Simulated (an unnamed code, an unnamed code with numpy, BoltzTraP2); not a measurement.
# CSO: band edges, effective masses and transport, part 6 of 6

Wanted: the gap, valleys, effective masses and constant-relaxation-time transport of CSO.

unnamed code; DFT PBEsol, scalar-relativistic, plane waves, PAW.

So far, electron density-of-states mass at 300 K (m_e): step 10 (transport from the interpolated bands) 7.35.

### 11. The same bands in BoltzTraP2

BoltzTraP2 reads the same dense bands, as an independent check.

This step: DFT PBEsol, scalar-relativistic, plane waves, PAW; rigid bands, constant relaxation time (BoltzTraP2 26.3.1).

Run with:

```bash
btp2 -vv -n 2 interpolate -m 5 -e -0.16 -E 0.16 boltztrap.boltztrap
btp2 -vv -n 2 integrate interpolation.bt2 300:801:250
```

Numbers of over 12 decimals in the logs are rounded to 6 here.

Log:

```text
[... loader messages cut ...]
INFO    │ successfully loaded a VASP calculation
INFO    │ Fermi energy: 0.034340
INFO    │ Number of independent second-order linear response tensors: 2
INFO    │ Nvalence (before BANDANA) = 16.0
INFO    │ BANDANA output
INFO    │ 6 -0.075074 -0.059896 True
INFO    │ 7 -0.075074 -0.054647 True
INFO    │ 8 0.123328 0.155530 True
INFO    │ 9 0.125337 0.155530 True
INFO    │ 10 0.150863 0.244403 True
INFO    │ Nvalence (after BANDANA chops off low and high lying bands) = 4.0
INFO    │ there are 580 irreducible k points in the input
INFO    │ 2900 irreducible k points have been requested
INFO    │ 12 unique rotations
INFO    │ 34800 total k points in the sphere
INFO    │ 3158 irreducible k points have been generated
INFO    │ the interpolation took 1.01 s
INFO    │ about to save the results to <dir>
INFO    │ saving the results took 0.0862 s
INFO    │ successfully loaded a BT2 calculation
INFO    │ Fermi energy: 0.034340
INFO    │ sucessfully loaded interpolation.bt2
INFO    │ rebuilding the bands took 0.372 s
INFO    │ computing the DOS took 0.157 s
INFO    │ smoothing the DOS took 0.000511 s
INFO    │ Temperatures: [300. 550. 800.]
INFO    │ Fermi level from DFT: 0.034340
INFO    │ Refined Fermi level: 0.034131
INFO    │ Intrinsic chemical potential for each T: [0.03413137 0.03413137 0.03413137]
INFO    │ Chemical potentials: [-5.15434650e-02 -5.10688122e-02 -5.05941594e-02 -5.01195066e-02
INFO    │  ...
INFO    │ computing the FD moments took 0.138 s
INFO    │ trace output file: interpolation.trace
INFO    │ conductivity/seebeck output file: interpolation.condtens
INFO    │ Hall coefficient output file: interpolation.halltens
INFO    │ JSON output file: interpolation.btj
```

It took 4.8 s on 2 threads of Arm Neoverse V2, shared host; peak memory 0.55 GiB.

Resolved: 1.6 or more steps of the interpolation mesh to the thermal or Fermi wavevector, and some 400 points in the thermal shell; interpolated between the rows of .condtens and .halltens to the stated doping; y agrees with x. Transport, by row:

```
T (K)  doping (cm^-3, + holes)  mu - E_VBM (eV)  S x (uV/K)  S z (uV/K)  sigma/tau x (1/(Ω m s))  sigma/tau z (1/(Ω m s))  kappa_e/tau x (W/(m K s))  kappa_e/tau z (W/(m K s))  R_H xyz, B along z (cm³/C)  resolved by the mesh
  300                 -1.00e21            4.872        -155      -200.7                  4.99e18                  1.60e19                    3.12e13                    1.14e14                     -0.0046                   yes
  300                 -3.00e20             4.83      -238.1      -280.1                  1.73e18                  4.95e18                    9.72e12                    3.64e13                     -0.0166                   yes
  300                 -1.00e20            4.798        -327      -366.4                  6.05e17                  1.68e18                    3.24e12                    1.22e13                     -0.0506                   yes
  300                 -3.00e19            4.766      -428.9      -467.2                  1.84e17                  5.06e17                    9.70e11                    3.67e12                      -0.169                   yes
  300                 -1.00e19            4.737        -523        -561                  6.17e16                  1.69e17                    3.23e11                    1.22e12                      -0.509                   yes
  300                 -1.00e18            4.678      -721.1      -758.9                  6.19e15                  1.69e16                    3.21e10                    1.22e11                       -5.09                   yes
  300                  1.00e18           0.1809       792.8       830.5                  5.65e15                  3.41e15                    2.32e10                    1.86e10                        5.78                   yes
  300                  1.00e19           0.1213       594.5       632.5                  5.64e16                  3.41e16                    2.33e11                    1.89e11                       0.578                   yes
  300                  3.00e19           0.0927         500         538                  1.69e17                  1.02e17                    7.00e11                    5.68e11                       0.193                   yes
  550                 -1.00e21            4.827      -242.1      -272.1                  3.90e18                  1.52e19                    3.66e13                    1.32e14                    -0.00294                   yes
  550                 -3.00e20            4.764      -337.8      -371.3                  1.24e18                  4.61e18                    1.15e13                    4.12e13                     -0.0117                   yes
  550                 -1.00e20             4.71      -429.9      -464.4                  4.21e17                  1.54e18                    3.88e12                    1.39e13                     -0.0367                   yes
  550                 -3.00e19            4.653      -532.7      -567.5                  1.27e17                  4.64e17                    1.17e12                    4.19e12                      -0.124                   yes
  550                 -1.00e19              4.6      -627.1        -662                  4.25e16                  1.55e17                    3.90e11                    1.40e12                      -0.375                   yes
  550                 -1.00e18            4.491      -825.4      -860.2                  4.25e15                  1.55e16                    3.89e10                    1.39e11                       -3.75                   yes
  550                  1.00e18           0.3786         855         904                  4.02e15                  3.30e15                    2.34e10                    2.95e10                        6.03                   yes
  550                  1.00e19           0.2694       656.6       705.6                  4.02e16                  3.30e16                    2.34e11                    2.95e11                       0.603                   yes
  550                  3.00e19           0.2173       561.9         611                  1.20e17                  9.89e16                    7.03e11                    8.86e11                       0.201                   yes
  550                  1.00e20           0.1598       458.3       507.4                  4.00e17                  3.30e17                    2.34e12                    2.96e12                      0.0603                   yes
  550                  3.00e20           0.1067         364       413.1                  1.19e18                  9.88e17                    6.99e12                    8.88e12                        0.02                   yes
  800                 -1.00e21            4.771      -285.3      -303.2                  3.33e18                  1.41e19                    3.54e13                    1.39e14                    -0.00108                   yes
  800                 -3.00e20            4.683      -385.9      -406.1                  1.03e18                  4.27e18                    1.09e13                    4.23e13                    -0.00517                   yes
  800                 -1.00e20            4.606      -479.7      -500.4                  3.47e17                  1.43e18                    3.68e12                    1.42e13                     -0.0169                   yes
  800                 -3.00e19            4.522      -583.1        -604                  1.04e17                  4.28e17                    1.11e12                    4.26e12                     -0.0578                   yes
  800                 -1.00e19            4.447      -677.6      -698.7                  3.48e16                  1.43e17                    3.69e11                    1.42e12                      -0.175                   yes
  800                 -1.00e18            4.288        -876        -897                  3.48e15                  1.43e16                    3.69e10                    1.42e11                       -1.75                   yes
  800                  1.00e18           0.5908       887.6       939.3                  3.08e15                  3.15e15                    2.10e10                    3.13e10                        6.13                   yes
  800                  1.00e19            0.432       689.2       740.9                  3.08e16                  3.15e16                    2.10e11                    3.13e11                       0.613                   yes
  800                  3.00e19           0.3562       594.5       646.2                  9.22e16                  9.44e16                    6.29e11                    9.40e11                       0.204                   yes
  800                  1.00e20           0.2729       490.8       542.5                  3.06e17                  3.14e17                    2.10e12                    3.13e12                      0.0613                   yes
  800                  3.00e20           0.1963       396.3         448                  9.12e17                  9.43e17                    6.27e12                    9.38e12                      0.0203                   yes
  800                  1.00e21           0.1102       292.9       344.6                  2.96e18                  3.13e18                    2.07e13                    3.12e13                     0.00603                   yes
```

Where its mesh resolves the carriers it lies within 2 µV/K of the own sums, in the mean over directions.

### 12. Transport again, with the gap or the interpolation changed

Another number of star functions tests whether the interpolation has settled.

This step: DFT PBEsol, scalar-relativistic, plane waves, PAW (unnamed code with numpy post-processing).

This step gave:

```
electron density-of-states mass at 300 K : 7.36 m_e, all valleys; rough where light
```

Mean of the diagonal. Table of Seebeck coefficient by n-type doping:

```
n-type doping (cm^-3)  300 K (μV/K)  600 K (μV/K)  900 K (μV/K)
               1.0e17          -933         -1048         -1093
               1.0e18          -734          -849          -894
               3.0e18          -640          -755          -800
               1.0e19          -536          -651          -696
               3.0e19          -442          -557          -601
               1.0e20          -340          -454          -498
               3.0e20          -252          -361          -403
               1.0e21          -170          -262          -301
```

Mean of the diagonal. Seebeck coefficient against p-type doping:

```
p-type doping (cm^-3)  300 K (μV/K)  600 K (μV/K)  900 K (μV/K)
               1.0e17          1005          1079          1112
               1.0e18           807           880           913
               3.0e18           712           786           819
               1.0e19           608           682           715
               3.0e19           514           587           620
               1.0e20           411           484           516
               3.0e20           317           389           422
               1.0e21           217           286           318
```

Settings: bands on 18×18×18 points, 1379 star functions (2 a point), sums on 70×70×70; no shift of the gap.

For p-type 1e18 cm⁻³ at 900 K the Seebeck coefficient goes from 913 to 913 µV/K.

### 13. What came out

```json
{
 "gap": "4.839 eV, indirect",
 "valence-band maximum": "L",
 "conduction-band minimum": "k = (0.09, 0.09, -0.13)",
 "electron masses (mₑ)": "1.07, 1.89, 4.03",
 "electron valleys": "6",
 "hole masses (mₑ)": "2.82, 5.15, 12.7",
 "hole valleys": "3",
 "Seebeck coefficient at 300 K, n-type 1e19 cm⁻³ (x, y, z)": "-523, -523, -562 µV/K",
 "Seebeck coefficient at 300 K, p-type 1e19 cm⁻³ (x, y, z)": "596, 596, 634 µV/K"
}
```

What this shows: CSO has an indirect gap of 4.84 eV at this level, from L to k = (0.09, 0.09, -0.13), with conductivity masses of 1.8 mₑ (from the curvature) for electrons and 4.8 mₑ for holes. The thermal electron mass at 300 K is 2.9 mₑ, far from the curvature value, so the band is not a simple parabola over kT or further valleys take part. The conduction valley is strongly anisotropic: its heaviest mass is 3.8 times its lightest. A second conduction valley lies only 0.080 eV higher and fills at high doping or temperature. At 1e20 cm⁻³ and 300 K the power factor over τ is larger for electrons, by a factor of 1.5; equal relaxation times are assumed, which favours heavy bands. BoltzTraP2 and the finer own interpolation differ by 0 µV/K in the median over 9 shared points, 2 at most. Between 1e17 and 1e18 cm⁻³ the Seebeck coefficient of holes falls by 198 µV/K, the (k/e) ln 10 = 198 µV/K a decade of a non-degenerate gas. At 300 K and 1e18 cm⁻³ the holes give a Lorenz number of 1.48e-8 V²/K², against 1.86e-8 for one parabolic band: bands that are flat along one direction or narrow against kT pull it down (1.49e-8 in two dimensions). Holes this heavy tend to trap themselves as small polarons, for which band transport fails. Semilocal functionals usually give gaps that are too small, and light masses that are too light along with them. Heavy hole masses rest on level differences of a few meV, which the changing plane-wave count disturbs at this cutoff; they can be off by a quarter.

[Launcher and loader lines and one remark on files are left out of these logs.]

[Logs are printed without paths, hosts, clocks, repeated set-up lines and the standing remarks that a program may print on its own settings, such as how far it seeks lower states.]

[Hosts, paths, dates, database ids (printed as entryN), source tags and the programs' standing remarks are cut or masked in the printed files.]
